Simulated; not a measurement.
# GaP (F-43m): P_Ga, q = +2

One charge state (+2) of a antisite in GaP (F-43m), run in a cell of 250 host atoms with 1 Ga taken out and 1 P put in.

Calculated with an electronic-structure code; plane-wave PAW DFT, PBEsol; relaxation and single points of a defect supercell at fixed charge in a uniform background.

## Step 1: The starting structure

The cell holds 250 atoms: 124 Ga and 126 P. Its edges and angles: a = 19.229 Å, b = 19.229 Å, c = 19.229 Å, α = 60.0°, β = 60.0°, γ = 60.0°. It derives from GaP (space group F-43m). Nearest the centre at fractional (0.400, 0.400, 0.600): P127 at 0.00 Å, P76 at 2.36 Å, P68 at 2.36 Å, P116 at 2.36 Å, P66 at 2.36 Å, Ga125 at 3.85 Å, Ga175 at 3.85 Å, Ga135 at 3.85 Å. The cell carries charge +2.

The host's dielectric constants go in as inputs: 10.63 for the electrons alone, 12.62 with the ions, computed on the host (DFPT, PBEsol).

The cell's shortest repeat is 19.2 Å.

## Step 2: Relaxation, PBEsol

Each atom starts 0.04 Å or so off its site in a random direction: a symmetric start keeps its symmetry, and would miss off-centre moves and Jahn–Teller distortions. Forces are taken at the zone centre alone. The cell holds 2 electrons fewer than the neutral one, with a uniform background that keeps it neutral on the whole.

The input, qp2.relax/input.yaml:

```yaml
crystal:
  lattice:
    - [0.0, 2.71944326, 2.71944326]
    - [2.71944326, 0.0, 2.71944326]
    - [2.71944326, 2.71944326, 0.0]
  atoms:
    - { symbol: Ga, position: [0.0, 0.0, 0.0] }
    - { symbol: P, position: [0.75, 0.75, 0.75] }
  supercell: [5, 5, 5]
  defects: [{ substitution: { at: 126, symbol: P } }]
total_charge: 2
basis:
  ecutwfc: 420
  xc_grid: 2
hamiltonian:
  xc: pbesol
  pseudopotentials: { kind: paw, paw: { folder: soft_1 }, xc_functional: pbe }
kpoints:
  mp_grid: { grid: [1, 1, 1] }
scf:
  occupations: { method: fixed }
  max_iter: 100
output:
  forces: true
  charged_corrections:
    epsilon: 10.63
    static_epsilon: 12.62
    defect_position: [0.4, 0.4, 0.6]
relax:
  f_tol: 0.02
  max_steps: 60
  random_displacement: { amplitude: 0.04, seed: 413 }
checkpoint:
  write: "../qp2.relax.run"
  compress: false
  write_wavefunctions: true
  write_every: 100000
```

On the command line:

```bash
$ dft run input.yaml --threads 32 --pin off --max-ram 84787MiB --backend cuda --events-out ev --progress --plain --runs-dir out --max-vram 78GiB
```

Numbers of over 12 decimals in the logs are rounded to 6 here.

Log:

```text
[... repeated set-up lines and file paths are left out, and long positions are rounded to six places ...]
Engine: dft, aarch64-unknown-linux-gnu
Pseudopotentials: kind: paw
Pseudopotential: Ga, paw, valence charge 13, recommended cutoff 420 eV (normal), soft_1/Ga.paw
Pseudopotential: P, paw, valence charge 5, recommended cutoff 420 eV (normal), soft_1/P.paw
Functional definition: PBEsol
  exchange = pbesol_x
  correlation = pbesol_c
[...]
Crystal: 250 atoms, lattice volume = 5027.823 Å³
Basis set: ecut = 420 eV, 98213 PW (Γ), exchange–correlation on 270×270×270 points (8 copies of the dense FFT grid, shifted against one another)
Bands: 1370, of which v1, the nominal top of the filled ones, is band 1120 counted from 1 (1119 counted from 0)
Symmetry: 1 space group operations
k-points: 1
Non-local potential: Ga, projectors of the file, l = 0: 2, l = 1: 2, l = 2: 3, l = 3: 1
Non-local potential: P, projectors of the file, l = 0: 2, l = 1: 2, l = 2: 1
PAW form: soft (Blöchl's): semilocal exchange-correlation on the pseudo side does not see the compensation charge
PAW frozen core: Ga, regenerated for the run's functional, and the local potential with it (the file was generated under x = pbe(κ = 0.804, μ = 0.219515), c = pbe(β = 0.066725))
PAW frozen core: P, regenerated for the run's functional, and the local potential with it (the file was generated under x = pbe(κ = 0.804, μ = 0.219515), c = pbe(β = 0.066725))
PAW one-centre angular grid: Ga, 590 points (default); XC on 64 Gauss nodes
PAW one-centre angular grid: P, 110 points (default); XC on 64 Gauss nodes
Initial density: superposition of atomic densities (chi_scale 0.1, normalization cell, long waves kept (reshape's long-wave potential 0.12 eV rms))
Initial wavefunctions: pseudopotential atomic-orbital guess
[...]
Functional: x = pbesol(κ = 0.804, μ = 0.123457), c = pbesol(β = 0.046)
SCF iter   1: F=—  HF=-557533.575344 eV  |Δ(HF+E_count)|=         —  Δρ=4.69e-2  dr2=1.01e2  Hψ=4305
preconditioner: auto → Resta (q_TF=auto, 2.384 Å⁻¹)  ε∞=4.2  [insulator: Δε(μ)=1.594 eV  Ē_g=13.891 eV  n_scr=1138 (ndim 8)  ℏωp=24.8 eV  f_vac=0.000  ε∞_Penn≈4.2]
SCF iter   2: F=—  HF=-557514.358055 eV  |Δ(HF+E_count)|=    1.92e1  Δρ=2.69e-2  dr2=2.62e1  Hψ=1883
[...]
SCF iter   9: F=-557508.706542 eV  HF=-557508.706544 eV  |Δ(HF+E_count)|=   2.88e-5  Δρ=8.10e-6  dr2=4.04e-6  Hψ=4981
SCF 1 converged in 9 iterations: F = -557508.706542 eV  dr2 = 4.04e-6
  greatest PAW one-centre occupation: 0.994 electrons in one spin orbital (limit 2), on the Ga atom at site 176 (counted from 0), in its partial waves of l = 2
relax step   1: F+E_penalty+E_count = -557508.70654199 eV  Δ(F+E_penalty+E_count) = +0.000e0 eV  max|allowed force component| = 1.196e0 eV/Å  Δτ_max = 0.0000 Å  (9 SCF iters, dr2 threshold 1.00e-5 eV, accepted)
[... the SCF cycles and remarks between the steps are left out from here to the last step ...]
relax step   2: F+E_penalty+E_count = -557511.09624652 eV  Δ(F+E_penalty+E_count) = -2.390e0 eV  max|allowed force component| = 5.522e-1 eV/Å  Δτ_max = 0.0813 Å  (6 SCF iters, dr2 threshold 8.94e-5 eV, accepted)
relax step   3: F+E_penalty+E_count = -557511.46463547 eV  Δ(F+E_penalty+E_count) = -3.684e-1 eV  max|allowed force component| = 5.436e-2 eV/Å  Δτ_max = 0.0570 Å  (6 SCF iters, dr2 threshold 1.91e-5 eV, accepted)
relax step   4: F+E_penalty+E_count = -557511.45993190 eV  Δ(F+E_penalty+E_count) = +4.704e-3 eV  max|allowed force component| = 7.192e-2 eV/Å  Δτ_max = 0.0212 Å  (8 SCF iters, rejected (line search))
[...]
SCF iter   1: F=—  HF=-557511.464692 eV  |Δ(HF+E_count)|=         —  Δρ=6.84e-4  dr2=8.79e-3  Hψ=3097
[...]
SCF iter   2: F=—  HF=-557511.463149 eV  |Δ(HF+E_count)|=   1.54e-3  Δρ=3.44e-4  dr2=2.19e-3  Hψ=2596
SCF iter   3: F=—  HF=-557511.467541 eV  |Δ(HF+E_count)|=   4.39e-3  Δρ=4.52e-5  dr2=2.17e-4  Hψ=2244
SCF iter   4: F=—  HF=-557511.470345 eV  |Δ(HF+E_count)|=   2.80e-3  Δρ=1.89e-5  dr2=2.26e-5  Hψ=2244
SCF iter   5: F=—  HF=-557511.470021 eV  |Δ(HF+E_count)|=   3.24e-4  Δρ=9.36e-6  dr2=3.75e-6  Hψ=2244
SCF iter   6: F=—  HF=-557511.470018 eV  |Δ(HF+E_count)|=   2.68e-6  Δρ=2.27e-6  dr2=3.65e-7  Hψ=2244
SCF iter   7: F=-557511.470018 eV  HF=-557511.470018 eV  |Δ(HF+E_count)|=   2.70e-7  Δρ=6.61e-7  dr2=4.67e-8  Hψ=4028
SCF 5 converged in 7 iterations: F = -557511.470018 eV  dr2 = 4.67e-8
[...]
relax step   5: F+E_penalty+E_count = -557511.47001826 eV  Δ(F+E_penalty+E_count) = -5.383e-3 eV  max|allowed force component| = 7.826e-3 eV/Å  Δτ_max = 0.0102 Å  (7 SCF iters, accepted)
[...]
NSCF: frozen V_eff on 1 k-points
the band table was solved once a step of the walk had ended and its energy, with any forces and stress, was formed, with the checks that follow a solve (6221 applications of the Hamiltonian). They found nothing against the state; [...]
SCF converged after 7 iterations
Free energy (F): -557511.470018 eV
Harris-Foulkes:  -557511.470018 eV  (|F-HF|=1.09e-8)
Internal energy: -557511.470018 eV  (E = F + TS)
E sigma→0 (E₀):  -557511.470018 eV
Fermi energy:    7.076468 eV
--- Per-component energies (eV) ---
  E_band       = -7349.423293
  E_kinetic    = 22553.761737
  E_local      = -208191.382305  (includes V_loc(G=0)·N_el)
  E_nonlocal   = -7263.882941
  E_hartree    = 125896.852876
  E_xc         = -16884.937387
  E_vxc        = -14649.733695  (∫ρ·V_xc dr)
  E_paw        = -310579.470225  (= ΣΔE_a)
  E_vpaw       = -51591.870387  (= ΣTr[D̂ρ^β])
  E_aug_tail   = -0.027849  (compensation charges beyond the density's cutoff)
  E_ewald      = -163155.201447
  E_core_change = 112.817522  (= ΣΔE_core)
  E_smearing   = -0.000000  (= −TS)
  E_closure    = -0.000000  (closes the sum)
  E_deformation_potential = 27.088113  (in the stress; not in F)
  Σ components = -557511.470018   (vs F -557511.470018, Δ=0.00e0)
--- Forces (eV/Å), atoms counted from 1 ---
  atom   1  Ga    -0.00039104    -0.00110480     0.00053311
  atom   2  P     -0.00029454    -0.00124226    -0.00101915
  [... 4 atoms left out ...]
  [... 244 more lines of this table ...]
  max |Σ_I F_I| component: 2.47e-5 eV/Å
--- Charged-cell corrections in eV (Makov–Payne, q = +2.000 e, ε = 12.620) ---
  F (periodic)     = -557511.470018  (uncorrected; the corrections below are reported, never added to it)
  E_corr1          = +0.384741  (monopole, q²α_M/2εL)
  F Makov-Payne    = -557511.085277  (F + E_corr1; no measured alignment; for a localised charge, not one spread in a band: unchecked)
  no potential alignment in this run, which stands beside a crystal: run the host's input off dft write-host-input, and read the two finished runs by dft place-levels (neither reads a slab, a wire or a sheet, whose cell leaves a vacuum)
--- Band table (eV) ---
  k-point 0: bands = ["-7.9013", "-7.8320", "-7.8318", "-7.8317", "-7.8161", "-7.8161", "-7.8131", "-7.8131", "-7.8130", "-7.8074", [... rest cut ...]
--- Relaxed structure (5 steps of the walk, 4 accepted, 0 SCFs on fresh bases) ---
  F+E_penalty+E_count = -557511.47001826 eV   max|allowed force component| = 7.826e-3 eV/Å
  atoms:
    - { symbol: Ga, position: [-0.000121, -0.000201, 0.000133] }
    - { symbol: P, position: [0.150052, 0.149999, 0.149887] }
    [... 4 atoms left out ...]
  [... 244 more lines of this table ...]
```

Wall time 13 s (1 × NVIDIA GB200 with 32 threads of Arm Neoverse V2, shared host); peak memory 4.5 GiB; 42 s of CPU time.

Step by step:

```
step  energy less that of the first step (eV)  largest force component (eV/Å)
   1                                   0.0000                          1.1961
   2                                  -2.3897                          0.5522
   3                                  -2.7581                          0.0544
   4                                  -2.7534                          0.0719
   5                                  -2.7635                          0.0078
```

Relaxation step 4 was tried and not accepted.

The atoms that moved most (Å, from the sites as typed, ahead of the random displacement):

```
 atom      dx      dy      dz  length
 P116   0.066  -0.066  -0.065   0.114
  P66   0.065   0.065   0.066   0.114
  P76  -0.065   0.065  -0.065   0.113
  P68  -0.065  -0.065   0.065   0.112
Ga177   0.058   0.008   0.008   0.059
 Ga79   0.009  -0.058  -0.009   0.059
Ga175  -0.008  -0.058   0.008   0.059
Ga125  -0.008  -0.008   0.058   0.059
```

The largest force component ends at 0.0078 eV/Å, within the tolerance of 0.02 eV/Å. The energy fell by 2.76 eV, counted from the randomly displaced start.

Neighbours of P127 at the end:

```
 atom  distance (Å)
  P68         2.242
 P116         2.242
  P76         2.242
  P66         2.242
Ga129         3.856
 Ga77         3.856
 Ga87         3.857
Ga137         3.857
Ga119         3.857
Ga167         3.857
 Ga79         3.857
Ga177         3.858
Ga135         3.859
Ga117         3.859
Ga175         3.859
Ga125         3.859
```

## Step 3: Single point

The input, qp2.gamma/input.yaml:

```yaml
crystal:
  checkpoint: "../qp2.relax.run"
  host: checkpoint
total_charge: 2
basis:
  ecutwfc: 420
  xc_grid: 2
hamiltonian:
  xc: pbesol
  pseudopotentials: { kind: paw, paw: { folder: soft_1 }, xc_functional: pbe }
kpoints:
  mp_grid: { grid: [1, 1, 1] }
scf:
  occupations: { method: fixed }
  max_iter: 100
output:
  forces: true
  charged_corrections:
    epsilon: 10.63
    static_epsilon: 12.62
    defect_position: [0.4, 0.4, 0.6]
  eigenvalues: true
checkpoint:
  read: "../qp2.relax.run"
  write: "../qp2.gamma.run"
  compress: false
  write_wavefunctions: false
  write_every: 100000
```

Log:

```text
[...]
crystal.checkpoint: the structure is that of <dir>, a `relax` run, at its step 5: its result, under pbesol at a charge of 2 e; 250 atoms read, 0 with a starting moment; crystal.structure_sha256 for this input is
[...]
device memory: the entry about to start is reckoned to put 17.4 GiB on a device that reports 173.3 GiB free (of which the cap on the GPU budget leaves the run 78.0 GiB)
GPU FFT provider: cuFFT
GPU libraries: cuBLAS 13.8.1, cuFFT 12.4.0, cuSOLVER 12.3.2
GPU matrix products: emulated (plane waves: as basis.precision tells), large ones in fixed point in workspaces of 1.00 GiB
Crystal: 250 atoms, lattice volume = 5027.823 Å³
Basis set: ecut = 420 eV, 98213 PW (Γ), exchange–correlation on 270×270×270 points (8 copies of the dense FFT grid, shifted against one another)
Bands: 1370, of which v1, the nominal top of the filled ones, is band 1120 counted from 1 (1119 counted from 0)
[... 1 set-up line as in the run before ...]
[...]
k-points: 1
[...]
Stability of the state it starts from, as read at its close in the unpolarized treatment: not read negative (Ritz values of 1 − χ₀K, real part plus size of imaginary part, from 1.1 to 1.2, by its mixing steps under no symmetry)
[...]
GPU buffer pool allocated for 2460375 grid points (all kernels)
GPU transforms: local potential and band sums: pruned to the plane-wave sphere, on 135×135×135
[...]
SCF iter   1: F=—  HF=-557511.470018 eV  |Δ(HF+E_count)|=         —  Δρ=6.62e-7  dr2=4.68e-8  Hψ=3349
[...]
SCF iter   2: F=-557511.470018 eV  HF=-557511.470018 eV  |Δ(HF+E_count)|=   4.54e-9  Δρ=3.92e-7  dr2=9.83e-9  Hψ=3616
SCF 1 converged in 2 iterations: F = -557511.470018 eV  dr2 = 9.83e-9
[...]
SCF converged after 2 iterations
Free energy (F): -557511.470018 eV
[...]
Internal energy: -557511.470018 eV  (E = F + TS)
E sigma→0 (E₀):  -557511.470018 eV
Fermi energy:    7.076469 eV
[...]
--- Forces (eV/Å), atoms counted from 1 ---
  atom   1  Ga    -0.00039116    -0.00110244     0.00052875
  atom   2  P     -0.00029320    -0.00124570    -0.00101873
  [... 4 atoms left out ...]
  [... 244 more lines of this table ...]
  max |Σ_I F_I| component: 2.48e-6 eV/Å
--- Charged-cell corrections in eV (Makov–Payne, q = +2.000 e, ε = 10.630 of the electrons, 12.620 with the ions) ---
[...]
E_corr1          = +0.456767  (monopole, q²α_M/2εL)
  F Makov-Payne    = n/a  (the rows are of the electrons' constant alone; dft place-levels tells what screens the charge)
[...]
--- Band table (eV) ---
[...]
```

The job ended after 3.2 s (1 × NVIDIA GB200 with 32 threads; peak memory 3.1 GiB; 9.1 s of CPU time).

## Step 4: Single point

The energy is taken again at one point at (¼, ¼, ¼), on the same structure. This run also reports how far each state near the gap is spread.

The sampling is now one point at (¼, ¼, ¼).

qp2.quarter/input.yaml, as its differences from qp2.gamma/input.yaml of step 3:

```diff
@@ -11,3 +11,3 @@
 kpoints:
-  mp_grid: { grid: [1, 1, 1] }
+  mp_grid: { grid: [1, 1, 1], shift: [0.25, 0.25, 0.25] }
 scf:
@@ -22,5 +22,6 @@
   eigenvalues: true
+  eigenstates: { localisation: true }
 checkpoint:
   read: "../qp2.relax.run"
-  write: "../qp2.gamma.run"
+  write: "../qp2.quarter.run"
   compress: false
```

Log:

```text
[...]
GPU FFT provider: cuFFT
GPU libraries: cuBLAS 13.8.1, cuFFT 12.4.0, cuSOLVER 12.3.2
[...]
Crystal: 250 atoms, lattice volume = 5027.823 Å³
Basis set: ecut = 420 eV, 98213 PW (Γ), exchange–correlation on 270×270×270 points (8 copies of the dense FFT grid, shifted against one another)
Bands: 1370, of which v1, the nominal top of the filled ones, is band 1120 counted from 1 (1119 counted from 0)
[... 1 set-up line as in the run before ...]
[...]
k-points: 1
[...]
GPU buffer pool allocated for 2460375 grid points (all kernels)
[...]
GPU projectors: on the FFT box's points about the atoms, with room for 1929698 of them (8 bands a pass); [...]
[...]
iter 1 solved again at ethr=2.30e-6 eV; its pass at ethr=3.10e-3 eV (dr2=5.15e-2 eV) is discarded
[...]
SCF iter   8: F=-557514.664660 eV  HF=-557514.664660 eV  |Δ(HF+E_count)|=   2.56e-9  Δρ=5.77e-7  dr2=1.33e-8  Hψ=8841
SCF 1 converged in 8 iterations: F = -557514.664660 eV  dr2 = 1.33e-8
[...]
SCF converged after 8 iterations
Free energy (F): -557514.664660 eV
[...]
Internal energy: -557514.664660 eV  (E = F + TS)
E sigma→0 (E₀):  -557514.664660 eV
Fermi energy:    7.024554 eV
[...]
--- Forces (eV/Å), atoms counted from 1 ---
  atom   1  Ga     0.00025963    -0.00044777     0.00126229
  atom   2  P      0.00084866    -0.00011043    -0.00148258
  [... 4 atoms left out ...]
  [... 244 more lines of this table ...]
  max |Σ_I F_I| component: 2.17e-5 eV/Å
[...]
E_corr1          = +0.456767  (monopole, q²α_M/2εL)
[...]
--- Band table (eV) ---
[...]
```

It took 14 s on 1 × NVIDIA GB200 with 32 threads; peak memory 4.9 GiB; 3.7 min of CPU time.

Under PBEsol at one point at (¼, ¼, ¼) the largest force component on this structure is 0.05 eV/Å.

From eigenstates.tsv, first k-point; energies on the run's zero. The participation number counts the atoms that a state is spread over, of 250; bands count from 0.

```
spin  band  energy (eV)  occupation  participation  largest share on  share
both  1114        6.649        2.00          174.8               P72   0.01
both  1115        6.683        2.00          159.2              P242   0.01
both  1116        6.745        2.00          190.0              P190   0.01
both  1117        6.745        2.00          189.9              P190   0.01
both  1118        7.024        2.00          182.6              P250   0.01
both  1119        7.025        2.00          182.6              P232   0.01
both  1120        7.914        0.00           16.6              P127   0.12
both  1121        8.327        0.00           25.8              P127   0.14
both  1122        8.341        0.00           28.3              P127   0.14
both  1123        8.343        0.00           28.6              P127   0.14
both  1124        8.616        0.00          174.6               P66   0.02
```

Under PBEsol at one point at (¼, ¼, ¼), the highest filled state is spread over 183 of 250 atoms, and the lowest empty one, 0.89 eV above it, is spread over 17 of 250 atoms.

From the caveats of place-levels on the PBEsol run of this state at one point at (¼, ¼, ¼), each cut to its opening words:

- charge +2: how wide its charge is, is not read beside other atoms or cores, and a band state would take no correction

## Step 5: Results

```yaml
charge: +2
total_moment: none, the run has no spin polarisation
energy_gained_in_the_first_finished_relaxation_of_this_state_as_set_up: 2.76 eV, from the randomly displaced start
largest_displacement_from_the_ideal_sites: 0.11 Å
neighbours_of_p127: P 2.24, P 2.24, P 2.24, P 2.24, Ga 3.86, Ga 3.86, Ga 3.86, Ga 3.86, Ga 3.86, Ga 3.86, Ga 3.86, Ga 3.86, Ga 3.86, Ga 3.86 Å
correction_by_place_levels_image_charge_and_alignment_pbesol: 0.37 eV
move_of_p127_off_its_site: 0.00 Å
highest_filled_state_at_the_first_k_point: spread over 183 of 250 atoms
lowest_empty_state_at_the_first_k_point: 0.89 eV above it, spread over 17 of 250 atoms
```

**Reading.** At charge +2 the cell relaxes by 2.76 eV from its start (a figure that depends in part on that start) in its first finished relaxation; after the last one (PBEsol) atoms stand up to 0.11 Å from the ideal sites; at the first k-point the highest filled state is spread over 183 of 250 atoms and the lowest empty one lies 0.89 eV above it. place-levels (PBEsol) holds charge +2 at 0 μB, and puts (+2/+1) at 0.48 eV above the valence top, with a gap of 1.45 eV. The energy fell by 2.763 eV from the randomly displaced start; against the sites as typed, P116 ends farthest off, by 0.11 Å. Filled and empty levels lie under 1 eV apart, and no spin-polarised run was made, so a triplet could lie lower. What this leaves open: one k-point off the zone centre stands for the whole zone; PBEsol makes the gap too small and tends to spread out bound carriers.

[Logs are printed without paths, hosts, clocks, repeated set-up lines and the standing remarks that a program may print on its own settings, such as how far it seeks lower states.]

[Hosts, paths, dates, database ids (printed as entryN), source tags and the programs' standing remarks are cut or masked in the printed files.]

[A defect's name tells the site on which it was built; relaxed atoms can leave that site.]

[For some hosts the program warned that the k-mesh of the response run may be too coarse for force constants and the static dielectric constant; such warnings are not shown here.]
